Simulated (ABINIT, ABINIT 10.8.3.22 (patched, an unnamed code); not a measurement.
# CaO (Fm-3m): G0W0 with ABINIT, start to end

Wanted: ground state, empty states, screening and self-energy for CaO (Fm-3m).

Main program and level: ABINIT 10.8.3.22 (patched build); PBE and many-body steps on it, plane waves.

## Step 1: Set-up

It takes space group Fm-3m (No. 225, cubic). The conventional cell has a = 4.807 Å, b = 4.807 Å, c = 4.807 Å, α = 90.00°, β = 90.00°, γ = 90.00°. Nearest to Ca lie 6 O at 2.40 Å. Nearest to O lie 6 Ca at 2.40 Å. Farther neighbours and most contacts between anions are not listed.

Coordinates:

```cif
data_structure
_symmetry_space_group_name_H-M 'Fm-3m'
_symmetry_Int_Tables_number 225
_cell_length_a 4.8071
_cell_length_b 4.8071
_cell_length_c 4.8071
_cell_angle_alpha 90.000
_cell_angle_beta 90.000
_cell_angle_gamma 90.000
_cell_volume 111.08
loop_
_atom_site_label
_atom_site_type_symbol
_atom_site_symmetry_multiplicity
_atom_site_Wyckoff_symbol
_atom_site_fract_x
_atom_site_fract_y
_atom_site_fract_z
_atom_site_occupancy
Ca1 Ca 4 a 0.00000 0.00000 0.00000 1
O1 O 4 b 0.50000 0.00000 0.00000 1
```

The cell and positions are those that the Materials Project relaxed with its own functionals (PBE, PBE+U or r2SCAN), kept fixed.

## Step 2: Ground state

This step: ABINIT 10.8.3.22 (patched build); DFT, PBE, plane waves, norm-conserving pseudopotentials.

The ground-state density comes first.

Contents of run.abi:

```
acell 3*1.0 Angstrom
rprim 
  -0.000000000000 2.403555696000 2.403555696000
  2.403555696000 -0.000000000000 2.403555696000
  2.403555696000 2.403555696000 -0.000000000000
ntypat 2
znucl 20 8
natom 2
typat 1 2
xred 
  0.000000000000 0.000000000000 0.000000000000
  0.500000000000 0.500000000000 0.500000000000
pp_dirpath "pseudos"
pseudos "Ca.upf, O.upf"
ecut 36
ngkpt 8 8 8
nshiftk 1
shiftk 0 0 0
kptopt 1
chksymbreak 0
nband 13
occopt 1
tolvrs 1e-10
nstep 60
prtwf 0
optforces 0
optstress 0
indata_prefix "in"
outdata_prefix "out"
tmpdata_prefix "tmp"
```

On the command line:

```bash
$ abinit run.abi > log
```

Numbers of over 12 decimals in the logs are rounded to 6 here.

Log:

```text
.Version 10.8.3.22 of ABINIT. v10.8.2 released Aug 2026.

 Symmetries : space group Fm -3 m (#225); Bravais cF (face-center cubic)
================================================================================
 Values of the parameters that define the memory need of the present run
     intxc =       0    ionmov =       0      iscf =       7    lmnmax =       6
     lnmax =       6     mgfft =      36  mpssoang =       3    mqgrid =    3001
     natom =       2  nloc_mem =       1    nspden =       1   nspinor =       1
    nsppol =       1      nsym =      48    n1xccc =    2501    ntypat =       2
    occopt =       1   xclevel =       2
-    mband =          13        mffmem =           1         mkmem =          29
       mpw =        1964          nfft =       46656          nkpt =          29
================================================================================
  Rough estimation (10% accuracy) of disk space for files :
================================================================================

--------------------------------------------------------------------------------
------------- Echo of variables that govern the present computation ------------
--------------------------------------------------------------------------------
 -outvars: echo values of preprocessed input variables --------
            acell      1.8897261259E+00  1.8897261259E+00  1.8897261259E+00 Bohr

      chksymbreak           0
             ecut      3.60000000E+01 Hartree
-          fftalg         112

              ixc     -101130
              kpt      0.00000000E+00  0.00000000E+00  0.00000000E+00
                       1.25000000E-01  0.00000000E+00  0.00000000E+00
                       2.50000000E-01  0.00000000E+00  0.00000000E+00
                       3.75000000E-01  0.00000000E+00  0.00000000E+00
                       5.00000000E-01  0.00000000E+00  0.00000000E+00
                       1.25000000E-01  1.25000000E-01  0.00000000E+00
                       2.50000000E-01  1.25000000E-01  0.00000000E+00
                       3.75000000E-01  1.25000000E-01  0.00000000E+00
                       5.00000000E-01  1.25000000E-01  0.00000000E+00
   [... 18 further rows ...]
                      -3.75000000E-01  5.00000000E-01  1.25000000E-01
                      -2.50000000E-01  5.00000000E-01  2.50000000E-01
         kptrlatt        8    0    0      0    8    0      0    0    8
          kptrlen      5.13875654E+01
P           mkmem          29
            natom           2
            nband          13
            ngfft          36      36      36
             nkpt          29
            nstep          60
             nsym          48
           ntypat           2
              occ      2.000000  2.000000  2.000000  2.000000  2.000000  2.000000
                       2.000000  2.000000  0.000000  0.000000  0.000000  0.000000
                       0.000000
        optforces           0
        optstress           0
            prtwf           0
            rprim     -0.0000000000E+00  2.4035556960E+00  2.4035556960E+00
[...]
spgroup         225

           tolvrs      1.00000000E-10

             xred      0.0000000000E+00  0.0000000000E+00  0.0000000000E+00
[...]
znucl       20.00000    8.00000

================================================================================

 chkinp: Checking input parameters for consistency.

================================================================================
== DATASET  1 ==================================================================
-   mpi_nproc: 1, omp_nthreads: -1 (-1 if OMP is not activated)

--- !DatasetInfo
iteration_state: {dtset: 1, }
dimensions: {natom: 2, nkpt: 29, mband: 13, nsppol: 1, nspinor: 1, nspden: 1, mpw: 1964, }
cutoff_energies: {ecut:  36.0, pawecutdg:  -1.0, }
electrons: {nelect:   1.60000000E+01, charge:   0.00000000E+00, occopt:   1.00000000E+00, tsmear:   1.00000000E-02, }

 Real(R)+Recip(G) space primitive vectors, cartesian coordinates (Bohr,Bohr^-1):
 R(1)=  0.0000000  4.5420620  4.5420620  G(1)= -0.1100822  0.1100822  0.1100822
 R(2)=  4.5420620  0.0000000  4.5420620  G(2)=  0.1100822 -0.1100822  0.1100822
 R(3)=  4.5420620  4.5420620  0.0000000  G(3)=  0.1100822  0.1100822 -0.1100822
 Unit cell volume ucvol=  1.8740845E+02 bohr^3
 Angles (23,13,12)=  6.00000000E+01  6.00000000E+01  6.00000000E+01 degrees

 getcut: wavevector=  0.0000  0.0000  0.0000  ngfft=  36  36  36
         ecut(hartree)=     36.000   => boxcut(ratio)=   2.07500

--- Pseudopotential description ------------------------------------------------
- Ca Generated using ONCVPSP code by D. R. Hamann
- 20.00000  10.00000  171031                  znucl, zion, pspdat
12 -101130 2 -1 1766                          pspcod,pspxc,lmax,lloc,mmax
     nproj     2     2     2
  pspatm : epsatm=   12.33471919
         --- l  ekb(1:nproj) -->
[...]
pspatm: atomic psp has been read  and splines computed

- O Generated using ONCVPSP code by D. R. Hamann
-  8.00000   6.00000  171031                  znucl, zion, pspdat
12 -101130 2 -1 936                           pspcod,pspxc,lmax,lloc,mmax
     nproj     2     2     1
  pspatm : epsatm=    6.19545534
         --- l  ekb(1:nproj) -->
[...]
1   -4.717130   -1.149271
             2   -1.331955
 pspatm: atomic psp has been read  and splines computed

   2.96482793E+02                                ecore*ucvol(ha*bohr**3)
--------------------------------------------------------------------------------

_setup2: Arith. and geom. avg. npw (full set) are    1933.357    1933.335

================================================================================

--- !BeginCycle
iteration_state: {dtset: 1, }
solver: {iscf: 7, nstep: 60, nline: 4, wfoptalg: 0, }
tolerances: {tolvrs: 1.00E-10, }

     iter   Etot(hartree)      deltaE(h)  residm     vres2
 ETOT  1  -55.232203655342    -5.523E+01 9.628E-02 5.796E+02
 ETOT  2  -55.002112404306     2.301E-01 7.382E-02 1.444E+03
 ETOT  3  -55.380676062694    -3.786E-01 1.476E-02 2.326E+01
 ETOT  4  -55.386700152811    -6.024E-03 8.442E-03 1.134E+00
 ETOT  5  -55.386729525986    -2.937E-05 3.129E-03 5.579E-01
 ETOT  6  -55.386876408667    -1.469E-04 1.096E-03 2.373E-02
 ETOT  7  -55.386882285628    -5.877E-06 1.938E-03 5.017E-04
 ETOT  8  -55.386882383348    -9.772E-08 1.268E-03 2.207E-06
 ETOT  9  -55.386882383532    -1.837E-10 2.319E-03 1.289E-06
 ETOT 10  -55.386882383912    -3.801E-10 1.229E-03 7.729E-10
 ETOT 11  -55.386882383912     9.237E-14 1.963E-03 2.749E-11

 At SCF step   11       vres2   =  2.75E-11 < tolvrs=  1.00E-10 =>converged.

--- !ResultsGS
iteration_state: {dtset: 1, }
comment   : Summary of ground state results
lattice_vectors:
- [ -0.0000000,   4.5420620,   4.5420620, ]
- [  4.5420620,  -0.0000000,   4.5420620, ]
- [  4.5420620,   4.5420620,  -0.0000000, ]
lattice_lengths: [   6.42345,    6.42345,    6.42345, ]
lattice_angles: [ 60.000,  60.000,  60.000, ] # degrees, (23, 13, 12)
lattice_volume:   1.8740845E+02
convergence: {deltae:  9.237E-14, res2:  2.749E-11, residm:  1.963E-03, diffor:  0.000E+00, }
etotal    :  -5.53868824E+01
entropy   :   0.00000000E+00
fermie    :   1.87243462E-01
cartesian_stress_tensor: null
pressure_GPa: null
xred      :
- [  0.0000E+00,   0.0000E+00,   0.0000E+00, Ca]
- [  5.0000E-01,   5.0000E-01,   5.0000E-01,  O]
cartesian_forces: null
force_length_stats: {min: null, max: null, mean: null, }

 Integrated electronic density in atomic spheres:
 ------------------------------------------------
 Atom  Sphere_radius  Integrated_density
    1        2.00000          7.64901566
    2        2.00000          6.16311876
================================================================================

 ----iterations are completed or convergence reached----

 Mean square residual over all n,k,spin=   66.223E-07; max=  19.625E-04
 reduced coordinates (array xred) for    2 atoms
       0.000000000000      0.000000000000      0.000000000000
       0.500000000000      0.500000000000      0.500000000000
 rms dE/dt=  0.0000E+00; max dE/dt=  0.0000E+00; dE/dt below (all hartree)
    1       0.000000000000      0.000000000000      0.000000000000
    2       0.000000000000      0.000000000000      0.000000000000

 cartesian coordinates (angstrom) at end:
    1      0.000000     0.000000     0.000000
    2      2.403556     2.403556     2.403556
 length scales=  1.889726125908  1.889726125908  1.889726125908 bohr
              =  1.000000000000  1.000000000000  1.000000000000 angstroms
 prteigrs : about to open file out_EIG
 Fermi (or HOMO) energy (hartree) =   0.18724   Average Vxc (hartree)=  -0.38786
 Eigenvalues (hartree) for nkpt=  29  k points:
 kpt#   1, nband= 13, wtk=  0.00195, kpt=  0.0000  0.0000  0.0000 (reduced coord)
  -1.19668   -0.48954   -0.48954   -0.48954   -0.38130    0.18724    0.18724    0.18724
   0.36161    0.41644    0.41644    0.41644    0.47145
 prteigrs : prtvol=0 or 1, do not print more k-points.

--- !EnergyTerms
iteration_state     : {dtset: 1, }
comment             : Components of total free energy in Hartree
kinetic             :  2.44592291388904E+01
hartree             :  1.03474699243749E+01
xc                  : -1.16220866236986E+01
Ewald energy        : -4.15179927800345E+01
psp_core            :  1.58201400678847E+00
local_psp           : -3.93871071585460E+01
non_local_psp       :  7.51591108313625E-01
total_energy        : -5.53868823839119E+01
total_energy_eV     : -1.50715384950935E+03
band_energy         : -5.23634909764347E+00

== END DATASET(S) ==============================================================
================================================================================

 -outvars: echo values of variables after computation  --------
           etotal     -5.5386882384E+01
            nband          13
             nkpt          29
          spgroup         225
 [... the other variables as echoed above ...]

 Calculation completed.
```

It took 25 s on 1 MPI rank of Arm Neoverse V1, shared host; peak memory 0.07 GiB.

Numbers from this step:

* total energy: -1507.1538 eV
* gap: 3.662 eV
* k of the valence top: 0, 0, 0
* k of the conduction bottom: 0.5, 0.5, 0
* least direct gap: 4.035 eV

The gap is indirect, with the least direct gap 0.37 eV higher.

[end of part 1 of 3]

[Paths, hosts, dates, memory and timing lines, banners, echoed tables and standing remarks are left out of the program output.]

[Logs are printed without paths, hosts, clocks, repeated set-up lines and the standing remarks that a program may print on its own settings, such as how far it seeks lower states.]

[Runs of the session that timed out or met a known fault of the program may be left out.]

[Hosts, paths, dates, database ids (printed as entryN), source tags and the programs' standing remarks are cut or masked in the printed files.]

[G0W0 gaps are taken among the corrected bands and points alone; a level outside them can change the order at an edge.]

[Where the unnamed code stands beside ABINIT at settings called matched, ABINIT's density can come from a denser mesh and the files from another edition; pairs whose starting gaps differed by over 0.03 eV were left out, so agreement reads better than it is.]
